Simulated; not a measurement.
# Collinear magnetic orders of Cr3Te4, part 2 of 2

Aim: find out whether Cr3Te4 carries moments, and which collinear order costs least.

Plane-wave spin-polarised DFT; first run at PBEsol with U = 3.5 eV on Cr d; each input names its own settings.

So far, largest site moment (μB): step 2 (order 1, typed as ferro +++) 3.78; step 3 (start 2: antiferro q=(1/2,1/2,0) +−−+−+) 3.80; step 4 (start 3: antiferro q=(0,0,1/2) +−+−+−) 3.80; step 5 (start 4: antiferro q=(0,1/2,0) +−+−+−) 3.81.

## 6. Run 5 (antiferro q=(0,1/2,1/2) +−−+−+)

The shells start from the occupation matrices of the lowest run so far, in the hope that the orders share one orbital state.

This order needs a doubled cell of 14 atoms.

This run holds the same structure in another cell (c 6.984 → 7.532 Å, α 116.9 → 55.8°, β 116.9 → 65.2°).

Contents of input.yaml:

```yaml
crystal:
  lattice:
    - [7.1258971325, -2.00129484, 0.0]
    - [14.251794265, 4.00258968, 0.0]
    - [3.8400259348, 2.00129484, 6.1627202627]
  atoms:
    - { symbol: Cr, position: [0.0, 0.0, 0.0], spin: 3.0 }
    - { symbol: Cr, position: [0.0, 0.5, 0.0], spin: -3.0 }
    - { symbol: Cr, position: [0.7406675, 0.00890854, 0.72285042], spin: -3.0 }
    - { symbol: Cr, position: [0.7406675, 0.50890854, 0.72285042], spin: 3.0 }
    - { symbol: Cr, position: [0.2593325, 0.99109146, 0.27714958], spin: -3.0 }
    - { symbol: Cr, position: [0.2593325, 0.49109146, 0.27714958], spin: 3.0 }
    - { symbol: Te, position: [0.63333127, 0.829983035, 0.9733652] }
    - { symbol: Te, position: [0.63333127, 0.329983035, 0.9733652] }
    - { symbol: Te, position: [0.36666873, 0.170016965, 0.0266348] }
    - { symbol: Te, position: [0.36666873, 0.670016965, 0.0266348] }
    - { symbol: Te, position: [0.87738752, 0.164772885, 0.54784175] }
    - { symbol: Te, position: [0.87738752, 0.664772885, 0.54784175] }
    - { symbol: Te, position: [0.12261248, 0.835227115, 0.45215825] }
    - { symbol: Te, position: [0.12261248, 0.335227115, 0.45215825] }
magnetization:
  spin_polarized: true
kpoints:
  mp_grid: { grid: [8, 5, 5] }
hamiltonian:
  xc: pbesol
  hubbard:
    occupation_matrices:
      a0_more:
        matrix:
          - [0.814, 0.0301, 0.0, 0.0034, 0.0]
          - [0.0301, 0.969, 0.0, -0.0034, 0.0]
          - [0.0, 0.0, 0.9723, 0.0, -0.0173]
          - [0.0034, -0.0034, 0.0, 0.9846, 0.0]
          - [0.0, 0.0, -0.0173, 0.0, 0.8031]
      a0_less:
        matrix:
          - [0.1362, -0.0137, 0.0, -0.0009, 0.0]
          - [-0.0137, 0.045, 0.0, -0.0076, 0.0]
          - [0.0, 0.0, 0.0356, 0.0, 0.0089]
          - [-0.0009, -0.0076, 0.0, 0.0375, 0.0]
          - [0.0, 0.0, 0.0089, 0.0, 0.1351]
      a1_more:
        matrix:
          - [0.9674, 0.0377, 0.0, 0.0413, 0.0]
          - [0.0377, 0.8763, 0.0, -0.1108, 0.0]
          - [0.0, 0.0, 0.7989, 0.0, 0.0932]
          - [0.0413, -0.1108, 0.0, 0.8677, 0.0]
          - [0.0, 0.0, 0.0932, 0.0, 0.9355]
      a1_less:
        matrix:
          - [0.0435, -0.0173, 0.0, -0.0192, 0.0]
          - [-0.0173, 0.1019, 0.0, 0.0603, 0.0]
          - [0.0, 0.0, 0.1426, 0.0, -0.0487]
          - [-0.0192, 0.0603, 0.0, 0.1045, 0.0]
          - [0.0, 0.0, -0.0487, 0.0, 0.063]
      a2_more:
        matrix:
          - [0.9674, 0.0377, 0.0, 0.0413, 0.0]
          - [0.0377, 0.8763, 0.0, -0.1108, 0.0]
          - [0.0, 0.0, 0.7989, 0.0, 0.0932]
          - [0.0413, -0.1108, 0.0, 0.8677, 0.0]
          - [0.0, 0.0, 0.0932, 0.0, 0.9355]
      a2_less:
        matrix:
          - [0.0435, -0.0173, 0.0, -0.0192, 0.0]
          - [-0.0173, 0.1019, 0.0, 0.0603, 0.0]
          - [0.0, 0.0, 0.1426, 0.0, -0.0487]
          - [-0.0192, 0.0603, 0.0, 0.1045, 0.0]
          - [0.0, 0.0, -0.0487, 0.0, 0.063]
    sites:
      - { site: 0, l: d, u_eff: 3.5, starting_ns: [{ spin: up, occupation_matrix: a0_more }, { spin: down, occupation_matrix: a0_less }] }
      - { site: 1, l: d, u_eff: 3.5, starting_ns: [{ spin: up, occupation_matrix: a0_less }, { spin: down, occupation_matrix: a0_more }] }
      - { site: 2, l: d, u_eff: 3.5, starting_ns: [{ spin: up, occupation_matrix: a1_less }, { spin: down, occupation_matrix: a1_more }] }
      - { site: 3, l: d, u_eff: 3.5, starting_ns: [{ spin: up, occupation_matrix: a1_more }, { spin: down, occupation_matrix: a1_less }] }
      - { site: 4, l: d, u_eff: 3.5, starting_ns: [{ spin: up, occupation_matrix: a2_less }, { spin: down, occupation_matrix: a2_more }] }
      - { site: 5, l: d, u_eff: 3.5, starting_ns: [{ spin: up, occupation_matrix: a2_more }, { spin: down, occupation_matrix: a2_less }] }
scf:
  occupations: { method: fermi_dirac, width: 0.05 }
  lower_state_search: "off"
checkpoint:
  write: ground.run
  compress: false
  write_wavefunctions: false
  write_every: 100000
```

Started as:

```sh
dft run input.yaml --threads 4 --pin off --max-ram 15360MiB --backend cpu --events-out ev --progress --plain --runs-dir out
```

It took 1.8 min on 4 threads of Arm Neoverse V2, shared host; peak memory 6.6 GiB.

The program warns that the typed orbital occupations were not kept in this run.

The run ends antiferromagnetic, with moments up to 3.79 μB, 58.5 meV an atom above the first run in free energy.

## 7. Run 6 (antiferro q=(1/2,1/2,0) +−+−−+)

The shells start from the occupation matrices of the lowest run so far, in the hope that the orders share one orbital state.

This order needs a doubled cell of 14 atoms.

Contents of input.yaml:

```yaml
crystal:
  lattice:
    - [14.251794265, -4.00258968, 0.0]
    - [14.251794265, 0.0, 0.0]
    - [-3.2858711977, 0.0, 6.1627202627]
  atoms:
    - { symbol: Cr, position: [0.0, 0.0, 0.0], spin: 3.0 }
    - { symbol: Cr, position: [0.5, 0.0, 0.0], spin: -3.0 }
    - { symbol: Cr, position: [0.0, 0.7406675, 0.72285042], spin: 3.0 }
    - { symbol: Cr, position: [0.5, 0.7406675, 0.72285042], spin: -3.0 }
    - { symbol: Cr, position: [0.0, 0.2593325, 0.27714958], spin: -3.0 }
    - { symbol: Cr, position: [0.5, 0.2593325, 0.27714958], spin: 3.0 }
    - { symbol: Te, position: [0.0, 0.63333127, 0.9733652] }
    - { symbol: Te, position: [0.5, 0.63333127, 0.9733652] }
    - { symbol: Te, position: [0.0, 0.36666873, 0.0266348] }
    - { symbol: Te, position: [0.5, 0.36666873, 0.0266348] }
    - { symbol: Te, position: [0.0, 0.87738752, 0.54784175] }
    - { symbol: Te, position: [0.5, 0.87738752, 0.54784175] }
    - { symbol: Te, position: [0.0, 0.12261248, 0.45215825] }
    - { symbol: Te, position: [0.5, 0.12261248, 0.45215825] }
magnetization:
  spin_polarized: true
kpoints:
  mp_grid: { grid: [4, 8, 6] }
hamiltonian:
  xc: pbesol
  hubbard:
    occupation_matrices:
      a0_more:
        matrix:
          - [0.814, 0.0301, 0.0, 0.0034, 0.0]
          - [0.0301, 0.969, 0.0, -0.0034, 0.0]
          - [0.0, 0.0, 0.9723, 0.0, -0.0173]
          - [0.0034, -0.0034, 0.0, 0.9846, 0.0]
          - [0.0, 0.0, -0.0173, 0.0, 0.8031]
      a0_less:
        matrix:
          - [0.1362, -0.0137, 0.0, -0.0009, 0.0]
          - [-0.0137, 0.045, 0.0, -0.0076, 0.0]
          - [0.0, 0.0, 0.0356, 0.0, 0.0089]
          - [-0.0009, -0.0076, 0.0, 0.0375, 0.0]
          - [0.0, 0.0, 0.0089, 0.0, 0.1351]
      a1_more:
        matrix:
          - [0.9674, 0.0377, 0.0, 0.0413, 0.0]
          - [0.0377, 0.8763, 0.0, -0.1108, 0.0]
          - [0.0, 0.0, 0.7989, 0.0, 0.0932]
          - [0.0413, -0.1108, 0.0, 0.8677, 0.0]
          - [0.0, 0.0, 0.0932, 0.0, 0.9355]
      a1_less:
        matrix:
          - [0.0435, -0.0173, 0.0, -0.0192, 0.0]
          - [-0.0173, 0.1019, 0.0, 0.0603, 0.0]
          - [0.0, 0.0, 0.1426, 0.0, -0.0487]
          - [-0.0192, 0.0603, 0.0, 0.1045, 0.0]
          - [0.0, 0.0, -0.0487, 0.0, 0.063]
      a2_more:
        matrix:
          - [0.9674, 0.0377, 0.0, 0.0413, 0.0]
          - [0.0377, 0.8763, 0.0, -0.1108, 0.0]
          - [0.0, 0.0, 0.7989, 0.0, 0.0932]
          - [0.0413, -0.1108, 0.0, 0.8677, 0.0]
          - [0.0, 0.0, 0.0932, 0.0, 0.9355]
      a2_less:
        matrix:
          - [0.0435, -0.0173, 0.0, -0.0192, 0.0]
          - [-0.0173, 0.1019, 0.0, 0.0603, 0.0]
          - [0.0, 0.0, 0.1426, 0.0, -0.0487]
          - [-0.0192, 0.0603, 0.0, 0.1045, 0.0]
          - [0.0, 0.0, -0.0487, 0.0, 0.063]
    sites:
      - { site: 0, l: d, u_eff: 3.5, starting_ns: [{ spin: up, occupation_matrix: a0_more }, { spin: down, occupation_matrix: a0_less }] }
      - { site: 1, l: d, u_eff: 3.5, starting_ns: [{ spin: up, occupation_matrix: a0_less }, { spin: down, occupation_matrix: a0_more }] }
      - { site: 2, l: d, u_eff: 3.5, starting_ns: [{ spin: up, occupation_matrix: a1_more }, { spin: down, occupation_matrix: a1_less }] }
      - { site: 3, l: d, u_eff: 3.5, starting_ns: [{ spin: up, occupation_matrix: a1_less }, { spin: down, occupation_matrix: a1_more }] }
      - { site: 4, l: d, u_eff: 3.5, starting_ns: [{ spin: up, occupation_matrix: a2_less }, { spin: down, occupation_matrix: a2_more }] }
      - { site: 5, l: d, u_eff: 3.5, starting_ns: [{ spin: up, occupation_matrix: a2_more }, { spin: down, occupation_matrix: a2_less }] }
scf:
  occupations: { method: fermi_dirac, width: 0.05 }
  lower_state_search: "off"
checkpoint:
  write: ground.run
  compress: false
  write_wavefunctions: false
  write_every: 100000
```

Elapsed: 2.3 min, on 4 threads; peak memory 4.6 GiB.

The program warns that the typed orbital occupations were not kept in this run.

The run ends antiferromagnetic, with moments up to 3.81 μB, 32.3 meV an atom above the first run in free energy.

## 8. Energies of the orders

Lowest of the starts tried; no proof of the ground state. Ranking, by row:

| typed order | final state | order kept | energy over the lowest (meV an atom) | energy (meV a magnetic atom) | largest moment (μB) | net moment (μB a cell) | atoms |
| --- | --- | --- | --- | --- | --- | --- | --- |
| ferro +++ | ferromagnetic | yes | 0 | 0 | 3.778 | 10.1 | 7 |
| antiferro q=(1/2,1/2,0) +-+--+ | antiferromagnetic | yes | 32.3 | 75.37 | 3.807 | 0 | 14 |
| antiferro q=(0,0,1/2) +-+-+- | antiferromagnetic | yes | 40.28 | 93.99 | 3.804 | 0 | 14 |
| antiferro q=(0,1/2,1/2) +--+-+ | antiferromagnetic | yes | 58.52 | 136.6 | 3.79 | 0 | 14 |
| antiferro q=(1/2,1/2,0) +--+-+ | antiferromagnetic | yes | 59.65 | 139.2 | 3.799 | 0 | 14 |
| antiferro q=(0,1/2,0) +-+-+- | antiferromagnetic | yes | 62.49 | 145.8 | 3.807 | 0 | 14 |

## 9. Do the couplings give these energies?

Couplings from a run on the lowest state (constrained moments), the nearest shells, then any above a tenth of the largest J:

| pair | distance (Å) | mean J (meV) | range within the shell (meV) |
| --- | --- | --- | --- |
| Cr–Cr | 3.27 | 6.14 | 0 |
| Cr–Cr | 3.81 | 15.1 | 0 |
| Cr–Cr | 4.00 | 7.47 | 6.1 |
| Cr–Cr | 4.25 | 6.17 | 0 |
| Cr–Cr | 5.00 | 9.05 | 0 |
| Cr–Cr | 5.08 | 5.07 | 0 |
| Cr–Cr | 5.17 | 6.50 | 0 |
| Cr–Cr | 6.05 | 0.24 | 0 |
| Cr–Cr | 9.27 | -3.72 | 0 |

With E = −Σ J e·e over ordered pairs, summed pair by pair out to 11.86 Å, the orders cost (meV a magnetic atom):

| typed order | self-consistent | from the couplings |
| --- | --- | --- |
| ferro +++ | 0.0 | 0.0 |
| antiferro q=(1/2,1/2,0) +-+--+ | 75.4 | 70.8 |
| antiferro q=(0,0,1/2) +-+-+- | 94.0 | 93.1 |
| antiferro q=(0,1/2,1/2) +--+-+ | 136.6 | 114.7 |
| antiferro q=(1/2,1/2,0) +--+-+ | 139.2 | 117.7 |
| antiferro q=(0,1/2,0) +-+-+- | 145.8 | 130.6 |

## 10. Summary of results

```json
{"lowest state found": "ferromagnetic (typed ferro +++)", "largest site moment in that state": "3.78 μB", "net moment a cell in that state": "10.1 μB", "next state": "antiferromagnetic, 75.4 meV a magnetic atom higher"}
```

What this shows: Of the runs that finished, the ferromagnetic state from the start «ferro +++» lies lowest, with moments up to 3.78 μB, 75 meV a magnetic atom below the next, an antiferromagnetic state. The moments on Cr change by no more than 2 % between the orders, so they keep their size. Some runs did not keep the orbital occupations they were started from; how far that moves their energies was not tested. The couplings rank the orders as the self-consistent runs do; the largest miss is 21.9 meV, on an order at 137 meV.

To bear in mind: The k meshes of the cells are not all equivalent, which blurs small differences. Only free energies at a smearing of 0.05 eV are compared; with states at the Fermi level the differences shift at zero width. Only 6 distinct end states were reached, which is no proof of the ground state: further patterns and wavevectors are not in the ranking. The cell is a computed entry of a database, at its computed volume; whether it is the phase that this substance takes at low temperature was not checked, so the results belong to this structure alone. This state has no gap, for one spin at least. Whether the real crystal is a metal was not checked: correlation or a distortion that this level or cell lacks can open a gap in such compounds, and a U can create order in a metal.

[Logs and program files are shortened in this print: banners, set-up blocks, solver, clock and traceback lines can be left out without a mark of their own.]

[Logs are printed without paths, hosts, clocks, repeated set-up lines and the standing remarks that a program may print on its own settings, such as how far it seeks lower states.]

[Hosts, paths, dates, database ids (printed as entryN), source tags and the programs' standing remarks are cut or masked in the printed files.]

[Where a cell is said to come from a database of computed structures, the database is the Materials Project.]
